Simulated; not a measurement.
**Relaxing P3_121 (COD entry) BeF2, displaced supercell (162 atoms)**

How does P3_121 (COD entry) BeF2, displaced supercell (162 atoms) relax, and what do bonds, charges and levels look like afterwards?

Method: Kohn-Sham DFT, PBE, PAW (set soft_2), plane waves.

**1. The starting structure**

The cell holds 162 atoms: 54 Be and 108 F. Cell: a = 14.205 Å, b = 14.205 Å, c = 10.474 Å, α = 90.0°, β = 90.0°, γ = 120.0°. It derives from BeF2 (P3_121, COD entry), repeated 3×3×2. P3_121 (COD entry) BeF2 (cell 4.688, 4.688, 5.185, 90, 90, 120), 3 x 3 x 2 conventional cells, isotropic strain +1 %; every coordinate displaced by a Gaussian of 0.07 Å.

What the set-up can't give: Only the Γ point is sampled, in a cell whose shortest periodic width is 10 Å.

**2. Single point at the start**

A single point comes first, to see the forces before anything moves.

Contents of input.yaml:

```yaml
crystal:
  lattice:
    - [14.20464, 0.0, 0.0]
    - [-7.10232, 12.30158, 0.0]
    - [0.0, 0.0, 10.4737]
  atoms:
    - { symbol: Be, position: [0.15329, 0.98792, 0.16728] }
    - { symbol: Be, position: [0.00048, 0.15605, 0.32513] }
    - { symbol: Be, position: [0.1766, 0.17236, 0.5109] }
    - { symbol: F, position: [0.13269, 0.10285, 0.11378] }
    - { symbol: F, position: [0.23875, 0.04513, 0.26971] }
    - { symbol: F, position: [0.28862, 0.19786, 0.44138] }
    - { symbol: F, position: [0.09421, 0.1436, 0.40825] }
    - { symbol: F, position: [0.04728, 0.24393, 0.23719] }
    - { symbol: F, position: [0.19215, 0.28178, 0.05668] }
    - { symbol: Be, position: [0.15327, 0.99417, 0.65925] }
    - { symbol: Be, position: [0.98616, 0.14394, 0.83606] }
    - { symbol: Be, position: [0.17507, 0.16931, 0.00131] }
    - { symbol: F, position: [0.13631, 0.09902, 0.60898] }
    - { symbol: F, position: [0.23829, 0.04201, 0.78288] }
    - { symbol: F, position: [0.28444, 0.1944, 0.94504] }
    - { symbol: F, position: [0.08336, 0.14023, 0.90392] }
    - { symbol: F, position: [0.04457, 0.24446, 0.71866] }
    - { symbol: F, position: [0.17987, 0.2765, 0.56198] }
    - { symbol: Be, position: [0.15858, 0.32775, 0.16532] }
    - { symbol: Be, position: [0.99237, 0.48421, 0.34311] }
    - { symbol: Be, position: [0.18104, 0.51723, 0.49361] }
    - { symbol: F, position: [0.12599, 0.41217, 0.10487] }
    - { symbol: F, position: [0.24537, 0.37983, 0.27024] }
    - { symbol: F, position: [0.29074, 0.52802, 0.4314] }
    - { symbol: F, position: [0.0919, 0.47741, 0.38842] }
    - { symbol: F, position: [0.0496, 0.57309, 0.24145] }
    - { symbol: F, position: [0.19516, 0.62252, 0.06503] }
    - { symbol: Be, position: [0.16012, 0.32306, 0.66615] }
    - { symbol: Be, position: [0.00016, 0.49189, 0.81887] }
    - { symbol: Be, position: [0.16247, 0.50732, 0.99802] }
    - { symbol: F, position: [0.13516, 0.41205, 0.60895] }
    - { symbol: F, position: [0.24985, 0.39381, 0.76563] }
    [... 124 atom lines left out ...]
    - { symbol: F, position: [0.8035, 0.75729, 0.6097] }
    - { symbol: F, position: [0.90657, 0.71152, 0.77519] }
    - { symbol: F, position: [0.94334, 0.86124, 0.9407] }
    - { symbol: F, position: [0.76056, 0.81102, 0.89554] }
    - { symbol: F, position: [0.7123, 0.90872, 0.72931] }
    - { symbol: F, position: [0.86288, 0.94498, 0.55719] }
kpoints:
  mp_grid: { grid: [1, 1, 1] }
hamiltonian:
  xc: pbe
scf:
  occupations: { method: fixed }
output:
  forces: true
  stress: true
  populations: intrinsic
  dos:
    method: { smearing: { sigma: 0.08 } }
    de: 0.1
    projected: { site_lists: { Be: [Be], F: [F] } }
  eigenvalues: true
```

The run is started by

```sh
> dft run input.yaml --threads 4 --pin off --max-ram 8192MiB --backend cpu --events-out ev --progress --plain --runs-dir out
```

Numbers of over 12 decimals in the logs are rounded to 6 here.

The log of the run:

```text
Engine: dft, x86_64-unknown-linux-gnu
Pseudopotentials: kind: paw
Pseudopotential: Be, paw, valence charge 2, recommended cutoff 420 eV (normal), Be.paw
Pseudopotential: F, paw, valence charge 7, recommended cutoff 420 eV (normal), F.paw
[... 5 lines on functional and potentials left out ...]
Crystal: 162 atoms, lattice volume = 1830.169 Å³
Basis set: ecut = 420 eV, 35921 PW (Γ), exchange–correlation on 192×192×144 points (8 copies of the dense FFT grid, shifted against one another)
Bands: 594, of which v1, the nominal top of the filled ones, is band 432 counted from 1 (431 counted from 0)
Symmetry: 1 space group operations
Space group: P1 (ITA 1), of the structure as read, at distance tolerance 1.2e-4 Å
k-points: 1
[... 5 lines on functional and potentials left out ...]
Initial density: superposition of atomic densities (neutral atoms: chi_scale 0, normalization atom), corrected by the library's trained network
Initial wavefunctions: pseudopotential atomic-orbital guess
Functional: x = pbe(κ = 0.804, μ = 0.219515), c = pbe(β = 0.066725)
SCF iter   1: F=—  HF=-92521.450074 eV  |F-HF|=—  |Δ(HF+E_count)|=         —  Δρ=1.36e-3  dr2=5.33e-2  ethr=1.77e-3  ⟨swp⟩=5.0  Hψ=2153  notcnv=0  defer=158
preconditioner: auto → Resta (q_TF=auto, 2.407 Å⁻¹)  ε∞=2.6  [insulator: Δε(μ)=7.457 eV  Ē_g=20.359 eV  n_scr=428 (ndim 8)  ℏωp=25.5 eV  f_vac=0.217  ε∞_Penn≈2.6]
SCF iter   2: F=—  HF=-92521.411485 eV  |F-HF|=—  |Δ(HF+E_count)|=   3.86e-2  Δρ=7.05e-4  dr2=1.75e-2  ethr=6.17e-6  ⟨swp⟩=2.0  Hψ=1010  notcnv=0  defer=160
SCF iter   3: F=—  HF=-92521.400299 eV  |F-HF|=—  |Δ(HF+E_count)|=   1.12e-2  Δρ=5.17e-4  dr2=4.12e-3  ethr=2.02e-6  ⟨swp⟩=3.0  Hψ=785  notcnv=0  defer=160
SCF iter   4: F=—  HF=-92521.399046 eV  |F-HF|=—  |Δ(HF+E_count)|=   1.25e-3  Δρ=1.12e-4  dr2=2.69e-4  ethr=4.77e-7  ⟨swp⟩=2.0  Hψ=875  notcnv=0  defer=160
SCF iter   5: F=—  HF=-92521.398989 eV  |F-HF|=—  |Δ(HF+E_count)|=   5.68e-5  Δρ=6.26e-5  dr2=4.11e-5  ethr=3.12e-8  ⟨swp⟩=2.0  Hψ=780  notcnv=0  defer=155
SCF iter   6: F=—  HF=-92521.402981 eV  |F-HF|=—  |Δ(HF+E_count)|=   3.99e-3  Δρ=1.82e-5  dr2=3.80e-6  ethr=4.76e-9  ⟨swp⟩=2.0  Hψ=1026  notcnv=0  defer=155
SCF iter   7: F=—  HF=-92521.402981 eV  |F-HF|=—  |Δ(HF+E_count)|=   8.98e-8  Δρ=4.12e-6  dr2=2.69e-7  ethr=4.39e-10  ⟨swp⟩=2.0  Hψ=872  notcnv=0  defer=155
SCF iter   8: F=-92521.402982 eV  HF=-92521.402982 eV  |F-HF|=5.39e-8  |Δ(HF+E_count)|=   2.52e-7  Δρ=2.79e-6  dr2=8.10e-8  ethr=1.16e-11  ⟨swp⟩=18.0  Hψ=4063  notcnv=0
SCF 1 converged in 8 iterations: F = -92521.402982 eV  dr2 = 8.10e-8
  greatest PAW one-centre occupation: 0.934 electrons in one spin orbital (limit 2), on the F atom at site 98 (counted from 0), in its partial waves of l = 0
SCF converged after 8 iterations
Free energy (F): -92521.402982 eV
Harris-Foulkes:  -92521.402982 eV  (|F-HF|=5.39e-8)
Internal energy: -92521.402982 eV  (E = F + TS)
E sigma→0 (E₀):  -92521.402982 eV
Fermi energy:    -0.775879 eV
--- Per-component energies (eV) ---
  E_band       = -7022.972968
  E_kinetic    = 23566.771278
  E_local      = -75958.461589  (includes V_loc(G=0)·N_el)
  E_nonlocal   = 8220.357074
  E_hartree    = 28296.076418
  E_xc         = -9669.546719
  E_vxc        = -12144.268261  (∫ρ·V_xc dr)
  E_paw        = -24948.163887  (= ΣΔE_a)
  E_vpaw       = -7299.765501  (= ΣTr[D̂ρ^β])
  E_aug_tail   = 0.226114  (compensation charges beyond the density's cutoff)
  E_ewald      = -42028.661672
  E_smearing   = -0.000000  (= −TS)
  E_closure    = 0.000000  (closes the sum)
  Σ components = -92521.402982   (vs F -92521.402982, Δ=0.00e0)
--- Forces (eV/Å), atoms counted from 1 ---
  atom   1  Be    -0.37424387     2.95929031     0.60967519
  atom   2  Be     0.25734492    -1.15130461     2.76612833
  atom   3  Be     0.39789356     2.68181127    -3.04356486
  atom   4  F      0.95102892    -2.63227745     1.50451633
  atom   5  F      0.89781636     1.22561495     0.83133496
  atom   6  F     -0.31899519    -0.32053144     0.59918178
  atom   7  F     -1.29813451    -0.93861221    -2.16202526
  atom   8  F      0.41312141     1.20357274    -1.82458409
  atom   9  F      0.24887956     0.44790161    -0.21490821
  atom  10  Be     0.30498721     1.76044921     0.98140332
  atom  11  Be     0.86805302     2.77553489     0.34286238
  atom  12  Be    -0.62031292     1.56195118    -0.27540763
  atom  13  F      1.21395395    -4.06783209     3.56191580
  atom  14  F      0.16481066     0.45927811    -0.48415053
[...]
atom 161  F     -0.23138282    -0.06318985     0.01917292
  atom 162  F     -1.15275588     2.29984611     1.62599250
  max |Σ_I F_I| component: 1.35e-4 eV/Å
--- Stress (GPa, compression-positive) ---
        6.341064       0.863505      -0.315020
        0.863496       5.928853       1.281731
       -0.315010       1.281743       6.717146
  P = ⅓ Tr σ = 6.3290 GPa (63.290 kbar)
--- Band table (eV) ---
  k-point 0: bands = ["-23.7475", "-23.7297", "-23.4247", "-23.4160", [... 578 levels ...], "14.5312", "14.5920", "14.6033", "14.6140", "14.6350", "14.6643", "14.7089", "14.7429", "14.7558", "14.7800", "14.8014", "14.8239"]
--- intrinsic populations: 162 sites ---
  site symbol       q [e]
     0     Be      0.3366
     1     Be      0.3435
     2     Be      0.3372
[...]
161      F      7.8337
  spilling = 0.000000 (of n_electrons = 864.000000)
```

It took 40 s on 4 threads of AMD EPYC 7R43, shared host; peak memory 2.9 GiB.

In the SCF lines HF is the Harris–Foulkes energy and dr2 the Hartree energy of the density residual, in eV; the loop may stop once dr2 is under the threshold and the program's other checks hold. Hψ counts applications of the Hamiltonian.

Numbers from this run:

| Quantity | Value |
| --- | --- |
| free energy | -92521.4030 eV |
| free energy per atom | -571.1198 eV/atom |
| SCF cycles | 8 |
| pressure | 6.329 GPa |
| r.m.s. force component | 1.735 eV/Å |
| longest force | 10.79 eV/Å |
| Fermi energy | -0.7759 eV |
| gap (highest filled to lowest empty level) | 7.4 eV |

The r.m.s. force component of 1.7 eV/Å and the pressure of 6.3 GPa set the starting point.

Length of the force by element:

```csv
element,coordination,atoms,mean length of the force (eV/Å),spread,least,most
Be,all,54,2.93,1.92,0.985,10.3
F,all,108,2.03,1.82,0.241,10.8
```

**3. Cell and atoms relaxed**

Cell and atoms are freed together, to release stress as well as forces.

input.yaml, the sections that differ from step 2:

```yaml
output:
  forces: true
relax:
  f_tol: 0.05
  max_steps: 179
  cell: {}
# crystal, kpoints, hamiltonian, scf: as in step 2
```

The log of the run:

```text
[...]
Crystal: 162 atoms, lattice volume = 1830.169 Å³
Basis set: ecut = 420 eV, 35921 PW (Γ), exchange–correlation on 192×192×144 points (8 copies of the dense FFT grid, shifted against one another)
Bands: 594, of which v1, the nominal top of the filled ones, is band 432 counted from 1 (431 counted from 0)
Symmetry: 1 space group operations
[...]
k-points: 1
[...]
SCF iter   1: F=—  HF=-92521.451108 eV  |F-HF|=—  |Δ(HF+E_count)|=         —  Δρ=1.36e-3  dr2=5.33e-2  ethr=1.77e-3  ⟨swp⟩=5.0  Hψ=1897  notcnv=0  defer=157
[...]
SCF iter   3: F=—  HF=-92521.400269 eV  |F-HF|=—  |Δ(HF+E_count)|=   1.10e-2  Δρ=5.19e-4  dr2=4.05e-3  ethr=1.98e-6  ⟨swp⟩=3.0  Hψ=862  notcnv=0  defer=134
automatic band count: iteration 3 solves 568 bands in place of 594: the levels show a gap, and the empty bands left out lie too high to hold charge; the band table lists the bands solved (type scf.n_extra_bands for more)
SCF iter   4: F=—  HF=-92521.399057 eV  |F-HF|=—  |Δ(HF+E_count)|=   1.21e-3  Δρ=1.10e-4  dr2=2.51e-4  ethr=4.69e-7  ⟨swp⟩=2.0  Hψ=860  notcnv=0  defer=134
[...]
SCF iter   8: F=-92521.402982 eV  HF=-92521.402982 eV  |F-HF|=5.10e-8  |Δ(HF+E_count)|=   2.43e-7  Δρ=2.68e-6  dr2=7.44e-8  ethr=1.16e-11  ⟨swp⟩=4.0  Hψ=1437  notcnv=0
SCF 1 converged in 8 iterations: F = -92521.402982 eV  dr2 = 7.44e-8
[...]
relax step   1: F+E_penalty+E_count = -92521.40298152 eV  Δ(F+E_penalty+E_count) = +0.000e0 eV  max|allowed force component| = 7.698e0 eV/Å  Δτ_max = 0.0000 Å  P = +6.329 GPa  Ω = 1830.169 Å³  (8 SCF iters, dr2 threshold 1.00e-7 eV, accepted)
[...]
relax step   2: F+E_penalty+E_count = -92532.79660434 eV  Δ(F+E_penalty+E_count) = -1.139e1 eV  max|allowed force component| = 3.537e0 eV/Å  Δτ_max = 0.1303 Å  P = +2.185 GPa  Ω = 1878.087 Å³  energy of the carried Pulay correction = -1.894e-1 eV  (7 SCF iters, dr2 threshold 1.62e-5 eV, accepted)
[...]
relax step   3: F+E_penalty+E_count = -92539.90688854 eV  Δ(F+E_penalty+E_count) = -7.110e0 eV  max|allowed force component| = 6.920e-2 eV/Å  Δτ_max = 0.1885 Å  P = -0.061 GPa  Ω = 1901.201 Å³  energy of the carried Pulay correction = -2.790e-1 eV  (7 SCF iters, dr2 threshold 1.62e-5 eV, accepted)
[...]
relax step   4: F+E_penalty+E_count = -92539.94200504 eV  Δ(F+E_penalty+E_count) = -3.512e-2 eV  max|allowed force component| = 5.020e-3 eV/Å  Δτ_max = 0.0527 Å  P = +0.023 GPa  Ω = 1896.471 Å³  energy of the carried Pulay correction = -2.608e-1 eV  (7 SCF iters, dr2 threshold 2.99e-7 eV, accepted)
relax step   5: F+E_penalty+E_count = -92540.26316993 eV  Δ(F+E_penalty+E_count) = -3.212e-1 eV  max|allowed force component| = 5.560e-3 eV/Å  Δτ_max = 0.0000 Å  P = +0.425 GPa  Ω = 1896.471 Å³  stress off target by 4.70e-1 GPa  SCF on the basis re-selected at this cell (its energy is not comparable with the rows above)  (6 SCF iters)
[...]
relax step   6: F+E_penalty+E_count = -92540.22996530 eV  Δ(F+E_penalty+E_count) = +3.320e-2 eV  max|allowed force component| = 4.592e-3 eV/Å  Δτ_max = 0.0254 Å  P = +0.216 GPa  Ω = 1911.803 Å³  energy of the carried Pulay correction = -6.586e-2 eV  (6 SCF iters, dr2 threshold 5.53e-7 eV, accepted)
[...]
relax step   7: F+E_penalty+E_count = -92540.15173550 eV  Δ(F+E_penalty+E_count) = +7.823e-2 eV  max|allowed force component| = 1.604e-2 eV/Å  Δτ_max = 0.0304 Å  P = -0.042 GPa  Ω = 1932.105 Å³  energy of the carried Pulay correction = -1.596e-1 eV  (6 SCF iters, dr2 threshold 1.42e-7 eV, accepted)
[...]
relax step   8: F+E_penalty+E_count = -92540.31103249 eV  Δ(F+E_penalty+E_count) = -1.593e-1 eV  max|allowed force component| = 1.599e-2 eV/Å  Δτ_max = 0.0000 Å  P = +0.025 GPa  Ω = 1932.105 Å³  stress off target by 4.12e-2 GPa  SCF on the basis re-selected at this cell (its energy is not comparable with the rows above)  (6 SCF iters)
[...]
SCF converged after 6 iterations
Free energy (F): -92540.311032 eV
[...]
Internal energy: -92540.311032 eV  (E = F + TS)
E sigma→0 (E₀):  -92540.311032 eV
Fermi energy:    -2.012610 eV
[...]
--- Forces (eV/Å), atoms counted from 1 ---
  atom   1  Be    -0.00217261     0.00090171    -0.00415957
  atom   2  Be    -0.00045619     0.00063346     0.00105865
  atom   3  Be    -0.00184403    -0.00231574     0.00569133
  atom   4  F      0.00079824     0.00117952    -0.00381883
  atom   5  F     -0.00128189     0.00135187    -0.00213554
  atom   6  F      0.00168287    -0.00007944    -0.00445653
  atom   7  F      0.00394945     0.00041739     0.00626460
  atom   8  F     -0.00002451    -0.00224393     0.00257390
  atom   9  F      0.00028436    -0.00050854     0.00286895
  atom  10  Be    -0.00094290     0.00007361    -0.00436728
  atom  11  Be    -0.00490791    -0.00482465    -0.00376851
  atom  12  Be    -0.00069214    -0.00064952    -0.00012796
  atom  13  F      0.00260916     0.00484394    -0.00781523
  atom  14  F      0.00000963     0.00138639    -0.00258709
[...]
atom 161  F      0.00116216    -0.00039133     0.00324430
  atom 162  F     -0.00177288     0.00374301     0.00641488
  max |Σ_I F_I| component: 6.43e-7 eV/Å
--- Stress (GPa, compression-positive) ---
        0.040329      -0.001122       0.000433
       -0.001122       0.039692      -0.000372
        0.000433      -0.000331      -0.005010
  P = ⅓ Tr σ = 0.0250 GPa (0.250 kbar)
--- Relaxed structure (6 steps of the walk, 6 accepted, 2 SCFs on fresh bases) ---
  F+E_penalty+E_count = -92540.31103249 eV   max|allowed force component| = 1.599e-2 eV/Å   (the final SCF, on the basis selected at the relaxed cell)
  cell:  # Å, volume = 1932.1053 Å³
    - [14.513680, 0.000137991, 8.753928382742034e-5]
    - [-7.256720, 12.569700, -0.000451875]
    - [6.454652824874495e-5, -0.000347465, 10.590731]
  atoms:
    - { symbol: Be, position: [0.157876, 0.999387, 0.166783] }
    - { symbol: Be, position: [-0.000731862, 0.157985, 0.333446] }
    - { symbol: Be, position: [0.174048, 0.174178, 0.500067] }
    - { symbol: F, position: [0.138417, 0.085297, 0.102953] }
[...]
- { symbol: F, position: [0.860066, 0.946149, 0.563979] }
```

It took 2.7 min on 4 threads; peak memory 2.7 GiB; 10 min of CPU time.

Step by step:

```csv
step,energy less that of the first step (eV),largest force component (eV/Å),pressure (GPa),volume (Å³)
1,0.0000,7.6982,6.33,1830.17
2,-11.3936,3.5373,2.18,1878.09
3,-18.5039,0.0692,-0.06,1901.20
4,-18.5390,0.0050,0.02,1896.47
5*,-18.8602,0.0056,0.42,1896.47
6,-18.8270,0.0046,0.22,1911.80
7,-18.7488,0.0160,-0.04,1932.11
8*,-18.9080,0.0160,0.03,1932.11
```

Relaxation steps marked * repeat the geometry before them on a plane-wave basis chosen anew for their cell, so energy and pressure can jump there.

```csv
cell as run,before,after,change
a (Å),14.205,14.514,+2.2 %
b (Å),14.205,14.514,+2.2 %
c (Å),10.474,10.591,+1.1 %
volume (Å³/atom),11.30,11.93,+5.6 %
```

The atoms that moved most (Å, as changes of fractional coordinates times the final cell):

```csv
atom,dx,dy,dz,length
F4,0.211,-0.221,-0.115,0.326
F71,0.074,0.202,0.150,0.262
Be146,0.091,0.235,-0.063,0.260
F98,0.073,0.117,0.194,0.238
F151,0.060,-0.184,0.126,0.231
F33,-0.150,0.098,-0.145,0.230
F43,-0.173,-0.042,0.139,0.226
F13,0.128,-0.173,-0.064,0.225
```

The relaxation changed the energy by -117 meV/atom, and atoms moved by 0.13 Å r.m.s., 0.33 Å at most.

**4. Local order after relaxation**

Bonds before and after, by the cutoffs listed below:

```csv
pair,bonds before,bonds after,mean before (Å),mean after (Å),spread before (Å),spread after (Å)
F-Be,216,216,1.554,1.564,0.100,0.001
```

Density 2.18 g/cm³, 11.93 Å³ an atom.

Pair distribution functions g(r), in bins of 0.1 Å:

```csv
r (Å),total,F-F,F-Be,Be-Be
1.45,0.00,0.00,0.00,0.00
1.55,10.20,0.00,23.00,0.00
1.65,0.00,0.00,0.00,0.00
1.75,0.00,0.00,0.00,0.00
1.85,0.00,0.00,0.00,0.00
1.95,0.00,0.00,0.00,0.00
2.05,0.00,0.00,0.00,0.00
2.15,0.00,0.00,0.00,0.00
2.25,0.00,0.00,0.00,0.00
2.35,0.00,0.00,0.00,0.00
2.45,0.00,0.00,0.00,0.00
2.55,5.79,13.00,0.00,0.00
2.65,0.00,0.00,0.00,0.00
2.75,0.00,0.00,0.00,0.00
2.85,0.00,0.00,0.00,0.00
2.95,0.00,0.00,0.00,0.00
3.05,1.38,0.00,0.00,12.40
3.15,0.00,0.00,0.00,0.00
3.25,0.00,0.00,0.00,0.00
3.35,0.56,1.25,0.00,0.00
3.45,2.13,2.43,2.36,0.00
3.55,2.55,3.44,2.29,0.00
3.65,0.96,0.00,2.17,0.00
3.75,0.89,0.00,2.00,0.00
3.85,0.00,0.00,0.00,0.00
3.95,2.42,1.80,3.65,0.00
4.05,0.76,0.00,1.71,0.00
4.15,1.49,0.00,3.35,0.00
4.25,1.40,1.60,0.00,6.23
4.35,2.34,1.52,3.01,2.98
4.45,0.32,0.71,0.00,0.00
4.55,0.05,0.00,0.11,0.00
4.65,1.12,1.30,1.22,0.00
4.75,0.28,0.00,0.00,2.55
4.85,3.65,5.16,1.22,7.34
4.95,1.16,1.45,1.15,0.00
5.05,0.49,1.11,0.00,0.00
5.15,0.00,0.00,0.00,0.00
5.25,1.61,2.07,1.04,2.05
5.35,0.22,0.00,0.00,2.01
5.45,1.27,2.85,0.00,0.00
5.55,0.41,0.00,0.93,0.00
5.65,0.99,0.00,1.77,1.80
5.75,0.76,0.00,1.71,0.00
```

Bonds by pair of elements; cutoffs follow the first minimum of g(r), held within bounds set by covalent radii, and pairs that aren't listed don't count as bonded:

```csv
pair A-B,cutoff (Å),bonds,mean length (Å),spread (Å),shortest (Å),B about A,A about B
F-Be,1.98,216,1.56,0.001,1.56,2,4
```

How many atoms have how many bonded neighbours:

```csv
element,mean,2,4
Be,4,0,54
F,2,108,0
```

Bond angles, per cent of each kind in bins of 5°:

```csv
angle (°),F-Be-F,Be-F-Be
105–110,100.0,0.0
110–115,0.0,0.0
115–120,0.0,0.0
120–125,0.0,0.0
125–130,0.0,0.0
130–135,0.0,0.0
135–140,0.0,0.0
140–145,0.0,0.0
145–150,0.0,100.0
```

Bond angles (no mean is given where the spread exceeds 20°):

```csv
angle,count,mean (°),spread (°)
F-Be-F,324,110,0.3
Be-F-Be,108,147,0
```

First main peaks of g(r), for some of the pairs, lie near 2.56 Å (F-F), 1.57 Å (F-Be) and 3.02 Å (Be-Be). Counting bonds as in the table, all Be atoms have 4 and all F atoms have 2 bonded neighbours. The F-Be-F angle averages 110° with a spread of 0.3°.

[end of part 1 of 2]

[Logs are printed without paths, hosts, clocks, repeated set-up lines and the standing remarks that a program may print on its own settings, such as how far it seeks lower states.]

[Hosts, paths, dates, database ids (printed as entryN), source tags and the programs' standing remarks are cut or masked in the printed files.]
